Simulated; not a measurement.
# Phonon-limited resistivity of LaB₂Rh₃: transport Debye temperature and temperature coefficient from the Bloch–Grüneisen law

## Problem

A current heats the metal it passes through, and the rise in resistance can serve as the thermometer. This needs the temperature coefficient of resistivity near room temperature. For the hexagonal metal LaB₂Rh₃ (P6/mmm, six atoms in the cell), the phonon-limited resistivity, averaged over the axes, has been computed at 400, 500, 600 and 800 K. The last two values are 97.96 and 132.91 µΩ cm; the first two stand in the table. The value at 300 K is withheld as a test. The starting structure of one or more of the runs came from the Crystallography Open Database.

| quantity | symbol | value | unit | origin |
| --- | --- | --- | --- | --- |
| withheld temperature | T^* | 300 | K | setting of the series |
| resistivity at 400 K (from the table) | ρ_1 | 62.40 | µΩ cm | computed [1] |
| resistivity at 500 K (from the table) | ρ_2 | 80.21 | µΩ cm | computed [1] |

[1] Computed: unnamed code, DFT PBEsol, scalar-relativistic, plane waves, PAW.

(a) Derive the high-temperature form of the Bloch–Grüneisen law, and find its slope and transport Debye temperature θ_R from the four values.

(b) Find the resistivity and its temperature coefficient at 293 K.

(c) Predict the resistivity at 300 K from the law and from a straight line through the 400 and 500 K values.

(d) Decide which results can be trusted near room temperature.

## From electron–phonon scattering to a straight line

The lowest-order variational solution of the Boltzmann equation gives

ρ = C T ∫ (dω/ω) α²F_tr(ω) [(x/2)/sinh(x/2)]², x = ħω/k_BT

Here α²F_tr is the phonon spectrum weighted by its power to degrade a current. C holds the electronic density of states and velocities at the Fermi level, and is taken as independent of temperature.

With z = x/2, sinh z = z(1 + z²/6 + z⁴/120 + …), so

(z/sinh z)² = 1 − z²/3 + z⁴/15 − … = 1 − x²/12 + x⁴/240 − …

Let μₙ be the mean of (ħω/k_B)ⁿ under the weight α²F_tr/ω, and let A = C ∫ (dω/ω) α²F_tr. Then

ρ = AT[1 − μ₂/(12T²) + μ₄/(240T⁴) − …]

The Bloch–Grüneisen model sets α²F_tr ∝ ω⁴ up to a cutoff θ_R. With t = ħω/k_B and integrals from 0 to θ_R,

μ₂ = ∫t⁵dt / ∫t³dt = (θ_R⁶/6)/(θ_R⁴/4) = (2/3)θ_R²

μ₄ = ∫t⁷dt / ∫t³dt = (θ_R⁸/8)/(θ_R⁴/4) = θ_R⁴/2

Dropping the T⁻⁴ term leaves

ρ = AT[1 − θ_R²/(18T²)]

Division by T makes this linear in 1/T². With Y = 10³ρ/T and X = 10⁶/T²,

Y = a + bX, a = 10³A, b = −10³Aθ_R²/(18×10⁶)

An average over axes keeps this form, since a sum of such laws again has one term in T and one in 1/T.

## Slope and transport Debye temperature

Fitted rows; u = X less its mean, w = Y less its mean; the sums of the last two columns are S_xx and S_xy (computed: unnamed code, DFT PBEsol, scalar-relativistic, plane waves, PAW):

| T (K) | ρ (µΩ cm) | X | Y | u | w | u² | u·w |
| --- | --- | --- | --- | --- | --- | --- | --- |
| 400 | 62.40 | 6.250 | 156.00 | 2.6025 | −5.457 | 6.773 | −14.202 |
| 500 | 80.21 | 4.000 | 160.42 | 0.3525 | −1.037 | 0.124 | −0.366 |
| 600 | 97.96 | 2.778 | 163.27 | −0.8695 | 1.813 | 0.756 | −1.576 |
| 800 | 132.91 | 1.562 | 166.14 | −2.0855 | 4.683 | 4.349 | −9.766 |
| sum |  | 14.590 | 645.83 |  |  | 12.002 | −25.910 |
| mean |  | 3.6475 | 161.457 |  |  |  |  |

Least squares gives the slope and intercept:

b = S_xy/S_xx = −25.910/12.002 = −2.16

a = Ȳ − bX̄ = 161.457 + 2.16 × 3.6475 = 169.336

The limiting slope of ρ against T is therefore A = 0.169 µΩ cm/K.

Residuals of the line, Y less (intercept + slope × X) (arithmetic):

| X | Y | line | residual |
| --- | --- | --- | --- |
| 6.250 | 156.00 | 155.836 | 0.164 |
| 4.000 | 160.42 | 160.696 | −0.276 |
| 2.778 | 163.27 | 163.336 | −0.066 |
| 1.562 | 166.14 | 165.962 | 0.178 |

The scatter is the root of the sum of squared residuals divided by n − 2 = 2:

s = 0.26

The residuals are positive at both ends and negative between, which is the mark of a curvature the law leaves out.

θ_R = √(−18×10⁶ b/a) = √(18×10⁶ × 2.16/169.336) = 479 K

## Temperature coefficient at 293 K

ρ(293 K) = 293 × (169.336 − 2.16 × 10⁶/293²)/10³ = 42.24 µΩ cm

Writing the law as ρ = AT + B/T, with B = 10³b, gives dρ/dT = A − B/T². Hence

α(293 K) = [(169.336 + 2.16 × 10⁶/293²)/10³]/42.24 = 4.60×10⁻³ /K

Because B is negative, α exceeds 1/T, here by about a third.

## Two predictions for 300 K

For the law,

X = 10⁶/300² = 11.11

ρ(300 K) = 300 × (169.336 − 2.16 × 11.11)/10³ = 43.60 µΩ cm

For the straight line,

ρ_lin(300 K) = 80.21 + [(80.21 − 62.40)/100] × (300 − 500) = 44.59 µΩ cm

The standard error of Y at 300 K is

σ_pred = s√[1 + 1/n + (X − X̄)²/S_xx] = 0.26 × √(1 + 1/4 + 4.640) = 0.63

This corresponds to about 0.19 µΩ cm in ρ. The calculations are deterministic, so it is a yardstick for misfit and numerical noise, not a probability.

| step | symbol | value | unit |
| --- | --- | --- | --- |
| slope | b | −2.16 | – |
| intercept, 10³A | a | 169.336 | – |
| scatter about the line | s | 0.26 | – |
| transport Debye temperature | θ_R | 479 | K |
| resistivity at 293 K | ρ_293 | 42.24 | µΩ cm |
| temperature coefficient at 293 K | α_293 | 4.60 | 10⁻³/K |
| X at the withheld temperature | X^* | 11.11 | – |
| predicted resistivity, series | ρ^* | 43.60 | µΩ cm |
| predicted resistivity, straight line through the two nearest fitted rows | ρ^*_lin | 44.59 | µΩ cm |
| standard error of Y at the withheld row | σ_pred | 0.63 | – |

| quantity | by hand | reference | unit | hand value less reference |
| --- | --- | --- | --- | --- |
| ρ at 300 K, series | 43.60 | 44.64 (a) | µΩ cm | −1.0 (−2.3 %) |
| the same, straight line | 44.59 | 44.64 (a) | µΩ cm | −0.050 (−0.1 %) |
| θ_R, against the Debye temperature of the second moment of the phonon spectrum | 479 | 541 (b) | K | −62.0 (−11.5 %) |

(a) Full calculation of the withheld temperature, by the program, DFT PBEsol, scalar-relativistic, plane waves, PAW.

(b) Full calculation, as in [1].

## Why the straight line does better

The reference is a full calculation at the same level as the fitted values. It tests the law, not the agreement of the calculation with nature. The law falls 2.3 % low, about five times the yardstick, while the straight line misses by 0.1 %.

The curvature in the residuals continues below the fitted range. Between neighbouring points, the slope of Y against X is about −2.4 from 800 to 600 K, −2.0 from 500 to 400 K and, with the reference included, −1.5 from 400 to 300 K. It flattens by roughly 0.14 per unit of X.

The omitted T⁻⁴ term has the right sign. For the ω⁴ spectrum it flattens the slope by 2aθ_R⁴/(480×10¹²), about 0.04 per unit of X, or 0.06 if 541 K is used for θ_R. That is less than half of what is seen. A broader spectrum has a larger μ₄ for the same μ₂, but it can't be the whole cause. In the full calculation, the phonons weighted by their coupling to the electrons have √μ₂ ≈ 290 K and end near 910 K. If the transport spectrum is similar, μ₄ is at most μ₂ × (910 K)², and the flattening 2aμ₄/(240×10¹²) is at most about 0.1 per unit of X.

The lowest-order form of the Boltzmann solution isn't to blame: evaluated in the full calculation, it bends at least as strongly. Two candidates remain for the rest. The computed density of states varies by about a fifth within 0.08 eV of the Fermi level, so C isn't strictly constant. The scattering mesh is also not converged: its last refinement lowered ρ by about 9 % at 300 K and 10 % at 800 K.

The straight line succeeds for a local reason. The computed resistivity rises by almost the same amount, about 18 µΩ cm, over each of the three 100 K steps from 300 to 600 K. Its slope passes through a maximum there, so curvature nearly vanishes. The line has no wider validity: at 20 K it would give a negative resistivity.

The 11.5 % gap between θ_R and the Debye temperature from the second moment of the phonon spectrum is no test of the law. That quantity weights all modes equally, whereas the resistivity weights them by their coupling. With √μ₂ ≈ 290 K, the relation μ₂ = (2/3)θ_R² would give only about 360 K. The phonons then account for a slope of about −aμ₂/(12×10⁶) ≈ −1.2, little more than half of the fitted −2.16. Going beyond the lowest-order solution steepens the relative slope by only about a tenth, so the varying density of states and the mesh error remain the main candidates for the rest. The 479 K is therefore a fit parameter for 400 to 800 K, not a property of the phonons alone.

## The coefficient checked directly

Further members of the series, neither fitted nor withheld (outside the range of the series, or beyond five rows) (computed: unnamed code, DFT PBEsol, scalar-relativistic, plane waves, PAW):

| T (K) | ρ (µΩ cm) |
| --- | --- |
| 20 | 0.13 |
| 50 | 2.72 |
| 80 | 6.91 |
| 100 | 9.99 |
| 150 | 18.27 |
| 200 | 26.97 |
| 273 | 39.85 |

Between 273 and 300 K the full calculation rises by 44.64 − 39.85 ≈ 4.8 µΩ cm. With a resistivity of about 43 µΩ cm at 293 K,

α ≈ (4.8/27)/43 ≈ 4.1×10⁻³ /K

The law's coefficient is therefore about 12 % too high. A derivative suffers more than the resistivity itself: a relative correction δ ∝ T⁻⁴ adds ATδ to ρ but −3Aδ to dρ/dT. Near room temperature the direct value is the one to use, and the fitted law should be kept to its own range of 400 to 800 K.

## Use as a thermometer

In a four-probe experiment, the temperature rise follows from the change in resistance:

ΔT = (ΔR/R)/α

With the law's coefficient, a true rise of 10 K would read as about 9 K. This is tolerable for a warning that the current is too high, but not for correcting data to a few per cent.

A real sample also has a defect resistivity, which raises ρ while leaving dρ/dT nearly unchanged. A residual 4 µΩ cm would lower α by roughly a tenth. The calculation also holds the lattice harmonic and at fixed volume, whereas thermal expansion softens the phonons and steepens the rise at high temperature. The computed 4.1×10⁻³ /K serves to plan the measurement; a thermometer good to a few per cent needs the sample's own resistance at two known temperatures.

Wall times in the study that this comes from, which may hold more runs than are used here (PBEsol, LaB2Rh3, 6 atoms, cutoff 420 eV), all on 1 × NVIDIA GB200 with 16 threads of Arm Neoverse V2, shared host:

| run | k-mesh | q-mesh | dense mesh | runs | wall time |
| --- | --- | --- | --- | --- | --- |
| cell relaxation | 6×6×8 | – | – | 2 | 3.2 to 3.8 s each |
| DFPT phonons and electron-phonon coupling | 9×9×12 | 3×3×4 | 12×12×16 | 1 | 2.1 min |
